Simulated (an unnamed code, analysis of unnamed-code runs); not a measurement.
**Zn vacancy with two H in ZnO: local vibrational mode, PBE**

How near does this set-up come to the measured local vibrational mode? Subject: Zn vacancy with two H in ZnO. Set-up: PBE, 72-site cell, measured lattice, 420 eV, k: the single point 1/4 1/4 1/4. The model is a cell of 72 host atoms with 1 Zn taken out and 2 H put in. The frequencies come from force constants among the defect atom and its neighbours, with the masses of the isotopes named. The measured lattice removes the functional's error in the volume.

**The experiment.** Upper O-H stretch: 3349.6 cm⁻¹ at 9 K, by FTIR absorption (quoted in “Hydrogen-related defects in hydrothermally grown ZnO studied by Fourier Transform Infrared Spectroscopy”, 2010, Halvard Haug, quoting earlier work (2003)). Lower O-H stretch: 3312.2 cm⁻¹ at 9 K, by FTIR absorption (quoted in “Hydrogen-related defects in hydrothermally grown ZnO studied by Fourier Transform Infrared Spectroscopy”, 2010, Halvard Haug, quoting earlier work (2003)).

Method: plane-wave PAW DFT, PBE; relaxation of all atoms of a defect supercell, in the unnamed code.

## (1) The starting structure

The cell holds 73 atoms: 35 Zn, 36 O and 2 H. Its edges and angles: a = 9.748 Å, b = 9.748 Å, c = 10.411 Å, α = 90.0°, β = 90.0°, γ = 120.0°. It derives from ZnO (space group P6_3mc). Nearest the centre at fractional (0.556, 0.444, 0.500): H72 at 0.98 Å, H73 at 0.99 Å, O36 at 1.98 Å, O28 at 1.98 Å, O59 at 1.98 Å, O38 at 1.98 Å, Zn33 at 3.21 Å, Zn25 at 3.21 Å.

The host's primitive cell comes from a first run (plane-wave PAW DFT, PBE; relaxation of the host's atoms at the measured cell): vectors of 3.249, 3.249 and 5.206 Å. That is 11.90 Å³ an atom. The supercell is built on it.

## (2) Relaxation, charge 0

Every later number rests on the structure around the defect, so the atoms are relaxed at the host's lattice first.

Input file relax/input.yaml:

```yaml
relax:
  f_tol: 0.01
  max_steps: 80
  random_displacement: { amplitude: 0.02, seed: 149 }
crystal:
  lattice:
    - [9.74792405, 0.0, 0.0]
    - [-4.87396202, 8.44194986, 0.0]
    - [0.0, 0.0, 10.411418]
  atoms:
    - { symbol: Zn, position: [0.111111111, 0.222222222, 0.249510893] }
    - { symbol: Zn, position: [0.222222222, 0.111111111, -0.000489107] }
    - { symbol: O, position: [0.222222222, 0.111111111, 0.189994107] }
    - { symbol: O, position: [0.111111111, 0.222222222, 0.439994107] }
    - { symbol: Zn, position: [0.111111111, 0.222222222, 0.749510893] }
    - { symbol: Zn, position: [0.222222222, 0.111111111, 0.499510893] }
    - { symbol: O, position: [0.222222222, 0.111111111, 0.689994107] }
    - { symbol: O, position: [0.111111111, 0.222222222, 0.939994107] }
    - { symbol: Zn, position: [0.111111111, 0.555555556, 0.249510893] }
    - { symbol: Zn, position: [0.222222222, 0.444444444, -0.000489107] }
    - { symbol: O, position: [0.222222222, 0.444444444, 0.189994107] }
    - { symbol: O, position: [0.111111111, 0.555555556, 0.439994107] }
    - { symbol: Zn, position: [0.111111111, 0.555555556, 0.749510893] }
    - { symbol: Zn, position: [0.222222222, 0.444444444, 0.499510893] }
    - { symbol: O, position: [0.222222222, 0.444444444, 0.689994107] }
    - { symbol: O, position: [0.111111111, 0.555555556, 0.939994107] }
    - { symbol: Zn, position: [0.111111111, 0.888888889, 0.249510893] }
    - { symbol: Zn, position: [0.222222222, 0.777777778, -0.000489107] }
    - { symbol: O, position: [0.222222222, 0.777777778, 0.189994107] }
    - { symbol: O, position: [0.111111111, 0.888888889, 0.439994107] }
    - { symbol: Zn, position: [0.111111111, 0.888888889, 0.749510893] }
    - { symbol: Zn, position: [0.222222222, 0.777777778, 0.499510893] }
    - { symbol: O, position: [0.222222222, 0.777777778, 0.689994107] }
    - { symbol: O, position: [0.111111111, 0.888888889, 0.939994107] }
    - { symbol: Zn, position: [0.444444444, 0.222222222, 0.249510893] }
    - { symbol: Zn, position: [0.555555556, 0.111111111, -0.000489107] }
    - { symbol: O, position: [0.555555556, 0.111111111, 0.189994107] }
    - { symbol: O, position: [0.444444444, 0.222222222, 0.439994107] }
    - { symbol: Zn, position: [0.444444444, 0.222222222, 0.749510893] }
    - { symbol: Zn, position: [0.555555556, 0.111111111, 0.499510893] }
    - { symbol: O, position: [0.555555556, 0.111111111, 0.689994107] }
    - { symbol: O, position: [0.444444444, 0.222222222, 0.939994107] }
    - { symbol: Zn, position: [0.444444444, 0.555555556, 0.249510893] }
    - { symbol: Zn, position: [0.555555556, 0.444444444, -0.000489107] }
    - { symbol: O, position: [0.555555556, 0.444444444, 0.189994107] }
    - { symbol: O, position: [0.444444444, 0.555555556, 0.439994107] }
    - { symbol: Zn, position: [0.444444444, 0.555555556, 0.749510893] }
    - { symbol: O, position: [0.555555556, 0.444444444, 0.689994107] }
    - { symbol: O, position: [0.444444444, 0.555555556, 0.939994107] }
    - { symbol: Zn, position: [0.444444444, 0.888888889, 0.249510893] }
    - { symbol: Zn, position: [0.555555556, 0.777777778, -0.000489107] }
    - { symbol: O, position: [0.555555556, 0.777777778, 0.189994107] }
    - { symbol: O, position: [0.444444444, 0.888888889, 0.439994107] }
    - { symbol: Zn, position: [0.444444444, 0.888888889, 0.749510893] }
    - { symbol: Zn, position: [0.555555556, 0.777777778, 0.499510893] }
    - { symbol: O, position: [0.555555556, 0.777777778, 0.689994107] }
    - { symbol: O, position: [0.444444444, 0.888888889, 0.939994107] }
    - { symbol: Zn, position: [0.777777778, 0.222222222, 0.249510893] }
    - { symbol: Zn, position: [0.888888889, 0.111111111, -0.000489107] }
    - { symbol: O, position: [0.888888889, 0.111111111, 0.189994107] }
    - { symbol: O, position: [0.777777778, 0.222222222, 0.439994107] }
    - { symbol: Zn, position: [0.777777778, 0.222222222, 0.749510893] }
    - { symbol: Zn, position: [0.888888889, 0.111111111, 0.499510893] }
    - { symbol: O, position: [0.888888889, 0.111111111, 0.689994107] }
    - { symbol: O, position: [0.777777778, 0.222222222, 0.939994107] }
    - { symbol: Zn, position: [0.777777778, 0.555555556, 0.249510893] }
    - { symbol: Zn, position: [0.888888889, 0.444444444, -0.000489107] }
    - { symbol: O, position: [0.888888889, 0.444444444, 0.189994107] }
    - { symbol: O, position: [0.777777778, 0.555555556, 0.439994107] }
    - { symbol: Zn, position: [0.777777778, 0.555555556, 0.749510893] }
    - { symbol: Zn, position: [0.888888889, 0.444444444, 0.499510893] }
    - { symbol: O, position: [0.888888889, 0.444444444, 0.689994107] }
    - { symbol: O, position: [0.777777778, 0.555555556, 0.939994107] }
    - { symbol: Zn, position: [0.777777778, 0.888888889, 0.249510893] }
    - { symbol: Zn, position: [0.888888889, 0.777777778, -0.000489107] }
    - { symbol: O, position: [0.888888889, 0.777777778, 0.189994107] }
    - { symbol: O, position: [0.777777778, 0.888888889, 0.439994107] }
    - { symbol: Zn, position: [0.777777778, 0.888888889, 0.749510893] }
    - { symbol: Zn, position: [0.888888889, 0.777777778, 0.499510893] }
    - { symbol: O, position: [0.888888889, 0.777777778, 0.689994107] }
    - { symbol: O, position: [0.777777778, 0.888888889, 0.939994107] }
    - { symbol: H, position: [0.555555999, 0.444444001, 0.593927893] }
    - { symbol: H, position: [0.500030999, 0.333395001, 0.469279893] }
basis:
  ecutwfc: 420
  xc_grid: 2
hamiltonian:
  xc: pbe
kpoints:
  mp_grid: { grid: [1, 1, 1], shift: [0.25, 0.25, 0.25] }
scf:
  occupations: { method: fermi_dirac, width: 0.01 }
  max_iter: 120
output:
  forces: true
checkpoint:
  write: "../relax.run"
  compress: false
  write_wavefunctions: true
  write_every: 100000
```

Run with:

```
> dft run input.yaml --threads 2 --pin off --max-ram 4710MiB --backend cpu --events-out ev --progress --plain --runs-dir out
```

Numbers of over 12 decimals in the logs are rounded to 6 here.

The program printed:

```text
[... repeated set-up lines and file paths are left out, and long positions are rounded to six places ...]
Engine: dft, aarch64-unknown-linux-gnu
Pseudopotentials: kind: paw
Pseudopotential: Zn, paw, valence charge 12, recommended cutoff 420 eV (normal), Zn.paw
Pseudopotential: O, paw, valence charge 6, recommended cutoff 420 eV (normal), O.paw
Pseudopotential: H, paw, valence charge 1, recommended cutoff 420 eV (normal), H.paw
Functional definition: PBE
  parameter kappa = 0.804
  parameter beta = 0.066725
  exchange = pbe_x(kappa = kappa, mu = beta*pi^2/3)
  correlation = pbe_c(beta = beta)
Crystal: 73 atoms, lattice volume = 856.771 Å³
Basis set: ecut = 420 eV, 16751 PW (Γ), exchange–correlation on 144×144×144 points (8 copies of the dense FFT grid, shifted against one another)
Bands: 392, of which v1, the nominal top of the filled ones, is band 319 counted from 1 (318 counted from 0)
Symmetry: 1 space group operations
k-points: 1
Non-local potential: Zn, projectors of the file, l = 0: 2, l = 1: 2, l = 2: 3, l = 3: 1
Non-local potential: O, projectors of the file, l = 0: 2, l = 1: 2, l = 2: 1
Non-local potential: H, projectors of the file, l = 0: 2, l = 1: 1
PAW form: soft (Blöchl's): semilocal exchange-correlation on the pseudo side does not see the compensation charge
PAW one-centre angular grid: Zn, 590 points (default); XC on 64 Gauss nodes
PAW one-centre angular grid: O, 110 points (default); XC on 64 Gauss nodes
PAW one-centre angular grid: H, 110 points (default); XC on 64 Gauss nodes
Initial density: superposition of atomic densities (neutral atoms: chi_scale 0, normalization atom), corrected by the library's trained network
Initial wavefunctions: pseudopotential atomic-orbital guess
Functional: x = pbe(κ = 0.804, μ = 0.219515), c = pbe(β = 0.066725)
SCF iter   1: F=—  HF=-136637.985901 eV  |F-HF|=—  |Δ(HF+E_count)|=         —  Δρ=2.05e-3  dr2=5.21e-2  ethr=1.77e-3  ⟨swp⟩=6.0  Hψ=1609  notcnv=0  defer=3
preconditioner: auto → Resta (q_TF=auto, 2.597 Å⁻¹)  ε∞=7.3  [insulator: Δε(μ)=2.096 eV  Ē_g=12.748 eV  σ=0.010 eV  W_gap=1.00  n_scr=242 (ndim 8)  ℏωp=32.0 eV  f_vac=0.039  D(μ)=0.00/eV (n_scr^D=0)  ε∞_Penn≈7.3]
SCF iter   2: F=—  HF=-136637.981215 eV  |F-HF|=—  |Δ(HF+E_count)|=   4.69e-3  Δρ=9.96e-4  dr2=1.58e-2  ethr=8.17e-6  ⟨swp⟩=2.0  Hψ=776  notcnv=0  defer=67
SCF iter   3: F=—  HF=-136637.979473 eV  |F-HF|=—  |Δ(HF+E_count)|=   1.74e-3  Δρ=4.78e-4  dr2=5.37e-3  ethr=2.47e-6  ⟨swp⟩=2.0  Hψ=650  notcnv=0  defer=67
SCF iter   4: F=—  HF=-136637.978331 eV  |F-HF|=—  |Δ(HF+E_count)|=   1.14e-3  Δρ=2.53e-4  dr2=6.55e-4  ethr=8.41e-7  ⟨swp⟩=2.0  Hψ=616  notcnv=0  defer=67
SCF iter   5: F=—  HF=-136637.978446 eV  |F-HF|=—  |Δ(HF+E_count)|=   1.14e-4  Δρ=1.31e-4  dr2=1.39e-4  ethr=1.03e-7  ⟨swp⟩=3.0  Hψ=611  notcnv=0  defer=67
SCF iter   6: F=—  HF=-136637.978445 eV  |F-HF|=—  |Δ(HF+E_count)|=   6.77e-7  Δρ=6.13e-5  dr2=2.76e-5  ethr=2.18e-8  ⟨swp⟩=2.0  Hψ=644  notcnv=0  defer=67
SCF iter   7: F=—  HF=-136637.978443 eV  |F-HF|=—  |Δ(HF+E_count)|=   2.14e-6  Δρ=2.41e-5  dr2=3.92e-6  ethr=4.33e-9  ⟨swp⟩=2.0  Hψ=610  notcnv=0  defer=67
SCF iter   8: F=-136637.978446 eV  HF=-136637.978446 eV  |F-HF|=1.51e-7  |Δ(HF+E_count)|=   3.01e-6  Δρ=9.63e-6  dr2=7.73e-7  ethr=3.92e-10  ⟨swp⟩=5.0  Hψ=1421  notcnv=0
SCF 1 converged in 8 iterations: F = -136637.978446 eV  dr2 = 7.73e-7
  greatest PAW one-centre occupation: 0.988 electrons in one spin orbital (limit 2), on the Zn atom at site 29 (counted from 0), in its partial waves of l = 2
relax step   1: F+E_penalty+E_count = -136637.97844616 eV  Δ(F+E_penalty+E_count) = +0.000e0 eV  max|allowed force component| = 9.595e-1 eV/Å  Δτ_max = 0.0000 Å  (8 SCF iters, dr2 threshold 2.50e-6 eV, accepted)
[... the SCF cycles and remarks between the steps are left out from here to the last step ...]
relax step   2: F+E_penalty+E_count = -136638.48198826 eV  Δ(F+E_penalty+E_count) = -5.035e-1 eV  max|allowed force component| = 7.802e-1 eV/Å  Δτ_max = 0.1904 Å  (7 SCF iters, dr2 threshold 5.75e-5 eV, accepted)
relax step   3: F+E_penalty+E_count = -136638.65805225 eV  Δ(F+E_penalty+E_count) = -1.761e-1 eV  max|allowed force component| = 3.998e-1 eV/Å  Δτ_max = 0.0870 Å  (7 SCF iters, dr2 threshold 3.80e-5 eV, accepted)
relax step   4: F+E_penalty+E_count = -136638.67452338 eV  Δ(F+E_penalty+E_count) = -1.647e-2 eV  max|allowed force component| = 6.957e-2 eV/Å  Δτ_max = 0.0480 Å  (5 SCF iters, dr2 threshold 4.20e-5 eV, accepted)
relax step   5: F+E_penalty+E_count = -136638.67530236 eV  Δ(F+E_penalty+E_count) = -7.790e-4 eV  max|allowed force component| = 2.090e-2 eV/Å  Δτ_max = 0.0194 Å  (7 SCF iters, dr2 threshold 3.03e-7 eV, accepted)
relax step   6: F+E_penalty+E_count = -136638.67569723 eV  Δ(F+E_penalty+E_count) = -3.949e-4 eV  max|allowed force component| = 1.305e-2 eV/Å  Δτ_max = 0.0155 Å  (7 SCF iters, accepted)
SCF iter   1: F=—  HF=-136638.676031 eV  |F-HF|=—  |Δ(HF+E_count)|=         —  Δρ=6.27e-4  dr2=1.18e-3  ethr=1.96e-6  ⟨swp⟩=5.0  Hψ=963  notcnv=0  defer=67
SCF iter   2: F=—  HF=-136638.675753 eV  |F-HF|=—  |Δ(HF+E_count)|=   2.78e-4  Δρ=3.21e-4  dr2=2.98e-4  ethr=1.85e-7  ⟨swp⟩=2.0  Hψ=649  notcnv=0  defer=67
SCF iter   3: F=—  HF=-136638.675724 eV  |F-HF|=—  |Δ(HF+E_count)|=   2.94e-5  Δρ=3.36e-5  dr2=6.97e-6  ethr=4.67e-8  ⟨swp⟩=2.0  Hψ=636  notcnv=0  defer=67
SCF iter   4: F=—  HF=-136638.675738 eV  |F-HF|=—  |Δ(HF+E_count)|=   1.37e-5  Δρ=3.04e-5  dr2=5.59e-6  ethr=1.09e-9  ⟨swp⟩=3.0  Hψ=842  notcnv=0  defer=67
SCF iter   5: F=—  HF=-136638.675736 eV  |F-HF|=—  |Δ(HF+E_count)|=   1.39e-6  Δρ=7.08e-6  dr2=3.92e-7  ethr=8.76e-10  ⟨swp⟩=2.0  Hψ=644  notcnv=0  defer=67
SCF iter   6: F=—  HF=-136638.675736 eV  |F-HF|=—  |Δ(HF+E_count)|=   2.18e-7  Δρ=5.22e-6  dr2=1.77e-7  ethr=1.57e-11  ⟨swp⟩=5.0  Hψ=1561  notcnv=0
SCF iter   7: F=-136638.675736 eV  HF=-136638.675736 eV  |F-HF|=4.34e-9  |Δ(HF+E_count)|=   4.04e-8  Δρ=1.70e-6  dr2=1.73e-8  ethr=1.57e-11  ⟨swp⟩=5.0  Hψ=1408  notcnv=0
SCF 7 converged in 7 iterations: F = -136638.675736 eV  dr2 = 1.73e-8
relax step   7: F+E_penalty+E_count = -136638.67573633 eV  Δ(F+E_penalty+E_count) = -3.909e-5 eV  max|allowed force component| = 5.805e-3 eV/Å  Δτ_max = 0.0136 Å  (7 SCF iters, accepted)
NSCF: frozen V_eff on 1 k-points
the band table was solved once a step of the walk had ended and its energy, with any forces and stress, was formed, with the checks that follow a solve (1357 applications of the Hamiltonian). They found nothing against the state; [...]
SCF converged after 7 iterations
Free energy (F): -136638.675736 eV
Harris-Foulkes:  -136638.675736 eV  (|F-HF|=4.34e-9)
Internal energy: -136638.675736 eV  (E = F + TS)
E sigma→0 (E₀):  -136638.675736 eV
Fermi energy:    8.072794 eV
--- Per-component energies (eV) ---
  E_band       = 1003.419946
  E_kinetic    = 10907.455032
  E_local      = -71429.070960  (includes V_loc(G=0)·N_el)
  E_nonlocal   = 23419.213020
  E_hartree    = 29360.347448
  E_xc         = -7440.983295
  E_vxc        = -5189.820402  (∫ρ·V_xc dr)
  E_paw        = -69816.870059  (= ΣΔE_a)
  E_vpaw       = -15425.126637  (= ΣTr[D̂ρ^β])
  E_aug_tail   = 0.074034  (compensation charges beyond the density's cutoff)
  E_ewald      = -51638.840956
  E_smearing   = -0.000000  (= −TS)
  E_closure    = -0.000000  (closes the sum)
  Σ components = -136638.675736   (vs F -136638.675736, Δ=0.00e0)
--- Forces (eV/Å), atoms counted from 1 ---
  atom   1  Zn    -0.00359712    -0.00053239     0.00030925
  atom   2  Zn     0.00283898     0.00030742    -0.00093313
  [... 3 atoms left out ...]
  atom   6  Zn     0.00213681    -0.00070122    -0.00098559
  [... 21 atoms left out ...]
  atom  28  O      0.00061549     0.00133190     0.00216832
  atom  29  Zn    -0.00391025     0.00188908    -0.00185597
  atom  30  Zn     0.00159144     0.00138373     0.00034874
  [... 5 atoms left out ...]
  atom  36  O     -0.00181152     0.00205443     0.00096796
  atom  37  Zn    -0.00163647     0.00019257    -0.00032085
  atom  38  O      0.00575820     0.00187799     0.00133743
  [... 20 atoms left out ...]
  atom  59  O     -0.00094075    -0.00121584     0.00068029
  [... 12 atoms left out ...]
  atom  72  H     -0.00028457     0.00027351     0.00063631
  atom  73  H      0.00344001    -0.00152276     0.00102400
  max |Σ_I F_I| component: 1.02e-4 eV/Å
--- Band table (eV) ---
  k-point 0: bands = ["-12.4781", "-12.3236", "-10.8996", "-10.7907", [... 384 left out ...] "17.1214", "17.1599", "17.1833", "17.2845"]
--- Relaxed structure (7 steps of the walk, 7 accepted, 0 SCFs on fresh bases) ---
  F+E_penalty+E_count = -136638.67573633 eV   max|allowed force component| = 5.805e-3 eV/Å
  atoms:
    - { symbol: Zn, position: [0.110420, 0.222375, 0.249075] }
    - { symbol: Zn, position: [0.222213, 0.110813, -0.001677] }
    [... 3 atoms left out ...]
    - { symbol: Zn, position: [0.215221, 0.108968, 0.499527] }
    [... 21 atoms left out ...]
    - { symbol: O, position: [0.444881, 0.221078, 0.435814] }
    - { symbol: Zn, position: [0.444484, 0.222710, 0.747289] }
    - { symbol: Zn, position: [0.561583, 0.108354, 0.499788] }
    [... 5 atoms left out ...]
    - { symbol: O, position: [0.446733, 0.547168, 0.447652] }
    - { symbol: Zn, position: [0.439776, 0.563203, 0.750334] }
    - { symbol: O, position: [0.559499, 0.453424, 0.688246] }
    [... 20 atoms left out ...]
    - { symbol: O, position: [0.767363, 0.546743, 0.447447] }
    [... 12 atoms left out ...]
    - { symbol: H, position: [0.568967, 0.474336, 0.594858] }
    - { symbol: H, position: [0.503906, 0.336339, 0.450955] }
```

It took 5.2 min on 2 threads of Arm Neoverse V1, shared host; peak memory 2.1 GiB.

(Part 1 of 2 ends here.)

[Logs are printed without paths, hosts, clocks, repeated set-up lines and the standing remarks that a program may print on its own settings, such as how far it seeks lower states.]

[Hosts, paths, dates, database ids (printed as entryN), source tags and the programs' standing remarks are cut or masked in the printed files.]

[For some hosts the program warned that the k-mesh of the response run may be too coarse for force constants and the static dielectric constant; such warnings are not shown here.]
